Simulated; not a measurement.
## Starting-point dependence of the GW gap of ZrTiO4 (P2_12_12)

One-shot GW is not self-consistent; how far does the start matter for ZrTiO4 (P2_12_12)?

Method: G0W0 on several functionals, plane waves, PAW.

## Step 1: Starting point

Symmetry: P2_12_12, No. 18, orthorhombic system. Conventional cell: a = 4.743 Å, b = 5.104 Å, c = 5.651 Å, α = 90.00°, β = 90.00°, γ = 90.00°. Zr has 6 O at 2.03 to 2.21 Å nearest. Nearest to Ti lie 6 O at 1.90 to 2.06 Å. Nearest to O lie 2 Ti at 1.90 to 2.02 Å and 1 Zr at 2.21 Å. Nearest to O lie 2 Zr at 2.03 to 2.06 Å and 1 Ti at 2.06 Å. Farther neighbours and most contacts between anions are not listed.

As a file:

```cif
data_structure
_symmetry_space_group_name_H-M 'P 1'
_symmetry_Int_Tables_number 1
_cell_length_a 4.7427
_cell_length_b 5.1038
_cell_length_c 5.6507
_cell_angle_alpha 90.000
_cell_angle_beta 90.000
_cell_angle_gamma 90.000
_cell_volume 136.78
loop_
_atom_site_label
_atom_site_type_symbol
_atom_site_fract_x
_atom_site_fract_y
_atom_site_fract_z
_atom_site_occupancy
Zr1 Zr 0.00000 0.50000 0.42203 1
Zr2 Zr 0.50000 0.00000 0.57797 1
Ti3 Ti 0.00000 0.00000 0.07107 1
Ti4 Ti 0.50000 0.50000 0.92893 1
O5 O 0.73671 0.17689 0.87517 1
O6 O 0.76329 0.67689 0.12483 1
O7 O 0.23671 0.32311 0.12483 1
O8 O 0.26329 0.82311 0.87517 1
O9 O 0.28320 0.33981 0.64871 1
O10 O 0.21680 0.83981 0.35129 1
O11 O 0.78320 0.16019 0.35129 1
O12 O 0.71680 0.66019 0.64871 1
```

The cell and positions are those that the Materials Project relaxed with its own functionals (PBE, PBE+U or r2SCAN), kept fixed.

## Step 2: G0W0 on LDA

G0W0 replaces the xc potential by the self-energy, built once from these orbitals. Only a window of levels is corrected, while the sums run over the empty bands that the input names. This step takes PAW set soft_1 files.

This step: G0W0 on LDA, plane waves, PAW; PAW set soft_1.

input.yaml

```yaml
crystal:
  lattice:
    - [4.74274337, 0.0, 0.0]
    - [0.0, 5.10380047, 0.0]
    - [0.0, 0.0, 5.65073233]
  atoms:
    - { symbol: Zr, position: [0.0, 0.5, 0.42203222] }
    - { symbol: Zr, position: [0.5, 0.0, 0.57796778] }
    - { symbol: Ti, position: [0.0, 0.0, 0.07107427] }
    - { symbol: Ti, position: [0.5, 0.5, 0.92892573] }
    - { symbol: O, position: [0.73671485, 0.17688986, 0.87517424] }
    - { symbol: O, position: [0.76328515, 0.67688986, 0.12482576] }
    - { symbol: O, position: [0.23671485, 0.32311014, 0.12482576] }
    - { symbol: O, position: [0.26328515, 0.82311014, 0.87517424] }
    - { symbol: O, position: [0.28320287, 0.33981253, 0.64871139] }
    - { symbol: O, position: [0.21679713, 0.83981253, 0.35128861] }
    - { symbol: O, position: [0.78320287, 0.16018747, 0.35128861] }
    - { symbol: O, position: [0.71679713, 0.66018747, 0.64871139] }
kpoints:
  mp_grid: { grid: [4, 4, 4] }
hamiltonian:
  xc: lda
  pseudopotentials: { kind: paw, paw: { folder: soft_1 }, xc_functional: pbe }
scf:
  occupations: { method: fixed }
gw:
  n_empty_bands: 348
  ecut_chi: 108
  qp_bands: [v4, c4]
  qp_kpoints: band_edges
  screening: { model: contour_deformation }
```

Run with:

```console
> dft run input.yaml --threads 3 --pin off --max-ram 92160MiB --backend cuda --events-out ev --progress --plain --runs-dir out --devices 1 --max-vram 13GiB
```

Numbers of over 12 decimals in the logs are rounded to 6 here.

The program printed:

```text
GPUs: using 1 of 1 available (devices: 1).
Engine: dft, x86_64-unknown-linux-gnu
Pseudopotentials: kind: paw
Pseudopotential: Zr, paw, valence charge 12, recommended cutoff 420 eV (normal), soft_1/Zr.paw
Pseudopotential: Ti, paw, valence charge 12, recommended cutoff 420 eV (normal), soft_1/Ti.paw
Pseudopotential: O, paw, valence charge 6, recommended cutoff 420 eV (normal), soft_1/O.paw
Functional definition: SPW92
  exchange = slater_x
  correlation = pw_c
device memory: the entry about to start is reckoned to put 2.6 GiB on a device that reports 26.8 GiB free (of which the cap on the GPU budget leaves the run 13.0 GiB)
GPU FFT provider: cuFFT
GPU libraries: cuBLAS 13.8.2, cuFFT 12.4.0, cuSOLVER 12.3.4
Crystal: 12 atoms, lattice volume = 136.782 Å³
Basis set: ecut = 420 eV, 2673 PW (Γ)
Bands: 60, of which v1, the nominal top of the filled ones, is band 48 counted from 1 (47 counted from 0)
Symmetry: 4 space group operations
Space group: P21212 (ITA 18), of the structure as read, at distance tolerance 5.2e-5 Å
k-points: 27 of 64 (time reversal used)
Non-local potential: Zr, projectors of the file, l = 0: 3, l = 1: 2, l = 2: 2, l = 3: 1
Non-local potential: Ti, projectors of the file, l = 0: 3, l = 1: 2, l = 2: 3, l = 3: 1
Non-local potential: O, projectors of the file, l = 0: 2, l = 1: 2, l = 2: 1
PAW form: soft (Blöchl's): semilocal exchange-correlation on the pseudo side does not see the compensation charge
PAW frozen core: Zr, regenerated for the run's functional, and the local potential with it (the file was generated under x = pbe(κ = 0.804, μ = 0.219515), c = pbe(β = 0.066725))
PAW frozen core: Ti, regenerated for the run's functional, and the local potential with it (the file was generated under x = pbe(κ = 0.804, μ = 0.219515), c = pbe(β = 0.066725))
PAW frozen core: O, regenerated for the run's functional, and the local potential with it (the file was generated under x = pbe(κ = 0.804, μ = 0.219515), c = pbe(β = 0.066725))
PAW one-centre angular grid: Zr, 590 points (default); XC on 64 Gauss nodes
PAW one-centre angular grid: Ti, 590 points (default); XC on 64 Gauss nodes
PAW one-centre angular grid: O, 110 points (default); XC on 64 Gauss nodes
Initial density: superposition of atomic densities (chi_scale 0.1, normalization cell, long waves kept (reshape's long-wave potential 0.06 eV rms))
Initial wavefunctions: pseudopotential atomic-orbital guess
GPU buffer pool allocated for 46080 grid points (all kernels)
GPU transforms: local potential and band sums: pruned to the plane-wave sphere, on 32×36×40
Functional: x = slater, c = lda
SCF iter   1: F=—  HF=-17517.800698 eV  |F-HF|=—  |Δ(HF+E_count)|=         —  Δρ=5.66e-2  dr2=4.52e0  ethr=3.10e-3  ⟨swp⟩=4.0  Hψ=4837  notcnv=0  defer=117
preconditioner: auto → Resta (q_TF=auto, 2.572 Å⁻¹)  ε∞=5.2  [insulator: Δε(μ)=2.920 eV  Ē_g=13.426 eV  n_scr=34 (ndim 8)  ℏωp=27.7 eV  f_vac=0.000  ε∞_Penn≈5.2]
SCF iter   2: F=—  HF=-17517.181975 eV  |F-HF|=—  |Δ(HF+E_count)|=   6.19e-1  Δρ=3.26e-2  dr2=1.16e0  ethr=3.10e-3  ⟨swp⟩=2.4  Hψ=2775  notcnv=0  defer=162
SCF iter   3: F=—  HF=-17517.017235 eV  |F-HF|=—  |Δ(HF+E_count)|=   1.65e-1  Δρ=1.96e-2  dr2=6.08e-1  ethr=1.20e-3  ⟨swp⟩=2.0  Hψ=2268  notcnv=0  defer=162
SCF iter   4: F=—  HF=-17516.911932 eV  |F-HF|=—  |Δ(HF+E_count)|=   1.05e-1  Δρ=6.77e-3  dr2=6.38e-2  ethr=6.33e-4  ⟨swp⟩=2.0  Hψ=2652  notcnv=0  defer=175
SCF iter   5: F=—  HF=-17516.904259 eV  |F-HF|=—  |Δ(HF+E_count)|=   7.67e-3  Δρ=2.62e-3  dr2=7.74e-3  ethr=6.64e-5  ⟨swp⟩=2.0  Hψ=2149  notcnv=0  defer=270
SCF iter   6: F=—  HF=-17516.904457 eV  |F-HF|=—  |Δ(HF+E_count)|=   1.98e-4  Δρ=6.14e-4  dr2=5.85e-4  ethr=8.07e-6  ⟨swp⟩=2.3  Hψ=2249  notcnv=0  defer=270
SCF iter   7: F=—  HF=-17516.904542 eV  |F-HF|=—  |Δ(HF+E_count)|=   8.51e-5  Δρ=1.91e-4  dr2=5.46e-5  ethr=6.09e-7  ⟨swp⟩=2.0  Hψ=2101  notcnv=0  defer=270
SCF iter   8: F=—  HF=-17516.904553 eV  |F-HF|=—  |Δ(HF+E_count)|=   1.10e-5  Δρ=3.78e-5  dr2=1.85e-6  ethr=5.69e-8  ⟨swp⟩=2.3  Hψ=2251  notcnv=0  defer=162
SCF iter   9: F=—  HF=-17516.904554 eV  |F-HF|=—  |Δ(HF+E_count)|=   5.81e-7  Δρ=8.67e-6  dr2=1.03e-7  ethr=1.92e-9  ⟨swp⟩=2.1  Hψ=2111  notcnv=0  defer=162
SCF iter  10: F=-17516.904554 eV  HF=-17516.904554 eV  |F-HF|=1.36e-9  |Δ(HF+E_count)|=   4.72e-9  Δρ=1.77e-6  dr2=3.29e-9  ethr=1.04e-10  ⟨swp⟩=9.9  Hψ=5245  notcnv=0
SCF 1 converged in 10 iterations: F = -17516.904554 eV  dr2 = 3.29e-9
  greatest PAW one-centre occupation: 0.998 electrons in one spin orbital (limit 2), on the Ti atom at site 3 (counted from 0), in its partial waves of l = 0
device memory: the entry about to start is reckoned to put 2.4 GiB (of the 2.8 GiB reckoned in all, the device holds 0.3 GiB already) on a device that reports 26.4 GiB free (of which the cap on the GPU budget leaves the run 12.7 GiB)
NSCF: frozen V_eff on 27 k-points, pencils in batches of 32, up to order 240
the band table was solved once the SCF had ended and its energy, with any forces and stress, was formed, with the checks that follow a solve (5928 applications of the Hamiltonian). They found nothing against the state; the energy, forces and stress were not computed again (output.eigenvalues in the input reference)
device memory: the entry about to start is reckoned to put 6.1 GiB on a device that reports 26.6 GiB free (of which the cap on the GPU budget leaves the run 13.0 GiB)
NSCF: frozen V_eff on 27 k-points
G₀W₀ screening: q 1/27
[... further progress lines ...]
SCF converged after 10 iterations
Free energy (F): -17516.904554 eV
Harris-Foulkes:  -17516.904554 eV  (|F-HF|=1.36e-9)
Internal energy: -17516.904554 eV  (E = F + TS)
E sigma→0 (E₀):  -17516.904554 eV
Fermi energy:    8.625369 eV
--- Per-component energies (eV) ---
  E_band       = -637.262157
  E_kinetic    = 2527.392871
  E_local      = -5803.992083  (includes V_loc(G=0)·N_el)
  E_nonlocal   = 707.939999
  E_hartree    = 2100.320391
  E_xc         = -1102.559803
  E_vxc        = -1381.668815  (∫ρ·V_xc dr)
  E_paw        = -8911.389429  (= ΣΔE_a)
  E_vpaw       = -887.581499  (= ΣTr[D̂ρ^β])
  E_aug_tail   = 0.006142  (compensation charges beyond the density's cutoff)
  E_ewald      = -7036.790716
  E_core_change = 2.168073  (= ΣΔE_core)
  E_smearing   = -0.000000  (= −TS)
  E_closure    = -0.000000  (closes the sum)
  Σ components = -17516.904554   (vs F -17516.904554, Δ=0.00e0)
--- Band table (eV; the first three rows and the last of 27) ---
  k-point 0: bands = [... 44 lower, 8.1685, 8.3061, 8.5738, 8.6254, 11.2992, 11.6146, 11.6784, 12.1844, ... 8 higher]
  k-point 1: bands = [... 44 lower, 7.9477, 8.1289, 8.5455, 8.5693, 11.3331, 11.6961, 11.7923, 12.2293, ... 8 higher]
  k-point 2: bands = [... 44 lower, 7.7154, 7.7757, 8.4794, 8.5725, 11.3752, 11.8185, 11.9629, 12.1297, ... 8 higher]
  k-point 26: bands = [... 44 lower, 7.8840, 7.8840, 7.9130, 7.9130, 11.7871, 11.7871, 11.8280, 11.8280, ... 8 higher]
--- G₀W₀: contour deformation, 6 samples at zero and on the imaginary axis and 1 off it, 64 q-points, 348 empty bands' worth ---
  eigenvalues of the whole cell's RPA ε∞ on this k-mesh (on a slab, of 1 + 4πα/V) = 5.7005, 6.3551, 6.4968; static W/v taken at q = 0 is 0.160737
  gw.qp_kpoints: band_edges: 27 of 27 stored k-points solved, in 1 pass; an edge of the gap read off the rows below is read off those points alone
    ik  band        ε_KS         Σx   Σc(E_QP)       V_xc       Z   E_QP_lin       E_QP  E_QP is
     0    45      8.1685   -25.7043     4.3617   -21.2348  0.7321     8.0605     8.0608  root
     0    46      8.3061   -25.5390     4.6718   -20.6769  0.7279     8.1152     8.1158  root
     0    47      8.5738   -25.7151     4.7499   -20.7618  0.7318     8.3697     8.3704  root
     0    48      8.6254   -25.5599     4.5374   -20.9341  0.7223     8.5369     8.5371  root
     0    49     11.2992   -13.4207    -7.1695   -22.2361  0.7191    13.0123    12.9450  root
     0    50     11.6146   -13.7522    -7.0939   -22.4488  0.7130    13.2890    13.2174  root
     0    51     11.6784   -13.6582    -6.6799   -21.9220  0.7240    13.3233    13.2623  root
     0    52     12.1844   -14.4622    -7.1874   -23.2302  0.6989    13.8480    13.7651  root
     1    45      7.9477   -25.6664     4.4623   -21.0568  0.7327     7.8000     7.8003  root
     1    46      8.1289   -25.2950     4.5873   -20.5235  0.7277     7.9442     7.9448  root
     1    47      8.5455   -25.6306     4.6889   -20.7486  0.7299     8.3517     8.3524  root
     1    48      8.5693   -25.6092     4.6280   -20.8662  0.7224     8.4541     8.4543  root
     1    49     11.3331   -13.4722    -7.1556   -22.2685  0.7184    13.0411    12.9737  root
     1    50     11.6961   -14.0007    -7.0618   -22.6571  0.7102    13.3639    13.2907  root
     1    51     11.7923   -13.9411    -6.7213   -22.2546  0.7203    13.4488    13.3845  root
     1    52     12.2293   -14.5640    -7.1524   -23.2867  0.6972    13.8834    13.7996  root
     2    45      7.7154   -26.1568     4.8253   -21.1005  0.7315     7.4835     7.4844  root
     2    46      7.7757   -25.2382     4.6457   -20.4583  0.7186     7.6412     7.6416  root
     2    47      8.4794   -25.4949     4.6539   -20.7173  0.7207     8.3555     8.3557  root
     2    48      8.5725   -25.7144     4.6392   -20.8959  0.7303     8.3926     8.3931  root
     2    49     11.3752   -13.5383    -7.1601   -22.3359  0.7172    13.0809    13.0128  root
     2    50     11.8185   -14.3833    -7.0467   -23.0141  0.7052    13.4793    13.4025  root
     2    51     11.9629   -14.3789    -6.7308   -22.6957  0.7145    13.6151    13.5489  root
     2    52     12.1297   -13.5802    -6.9191   -22.0763  0.7150    13.7755    13.7066  root
[...]
26    45      7.8840   -25.3810     4.6242   -20.5806  0.7237     7.7073     7.7079  root
    26    46      7.8840   -25.3810     4.6242   -20.5806  0.7237     7.7073     7.7079  root
    26    47      7.9130   -25.1034     4.7162   -20.2091  0.7196     7.7343     7.7349  root
    26    48      7.9130   -25.1034     4.7162   -20.2091  0.7196     7.7343     7.7349  root
    26    49     11.7871   -13.7504    -7.1859   -22.5321  0.7101    13.4585    13.3829  root
    26    50     11.7871   -13.7504    -7.1859   -22.5321  0.7101    13.4585    13.3829  root
    26    51     11.8280   -13.7145    -6.9182   -22.2189  0.7160    13.4828    13.4142  root
    26    52     11.8280   -13.7145    -6.9182   -22.2189  0.7160    13.4828    13.4142  root
```

Run time: 52 s. Hardware: 1 × NVIDIA H100 80GB HBM3 (shared by 6 runs) with 3 threads of AMD EPYC 7R13 (Zen 3), shared host; peak memory 2.2 GiB; 86 s of CPU time.

The column dr2 measures how far the density is from self-consistency, as an energy; F and HF (Harris–Foulkes) agree once it is small.

This step gave:

* bands summed: 396
* RPA ε∞ on this mesh (eigenvalues): 5.701, 6.355, 6.497
* plane waves in the screening matrix: 353
* q-points in the mesh: 64
* G0W0 gap on the mesh: 4.408 eV
* k of the valence top: 0, 0, 0
* k of the conduction bottom: 0, 0, 0
* starting gap on the mesh: 2.674 eV
* Z at the valence top: 0.7223
* Z at the conduction bottom: 0.7191
* least direct G0W0 gap on the computed points: 4.408 eV

The gap on the mesh goes from 2.67 eV to 4.41 eV, a correction of +1.73 eV. Between the two edge states, bare exchange in place of the xc potential would open the gap by 13.44 eV, and correlation takes back 11.71 eV.

(Part 1 of 2 ends here.)

[Paths, hosts, dates, memory and timing lines, banners, echoed tables and standing remarks are left out of the program output.]

[Logs are printed without paths, hosts, clocks, repeated set-up lines and the standing remarks that a program may print on its own settings, such as how far it seeks lower states.]

[Runs of the session that timed out or met a known fault of the program may be left out.]

[Cells called generated may have been cut or substituted from an entry of the Crystallography Open Database or the Materials Project.]

[Hosts, paths, dates, database ids (printed as entryN), source tags and the programs' standing remarks are cut or masked in the printed files.]
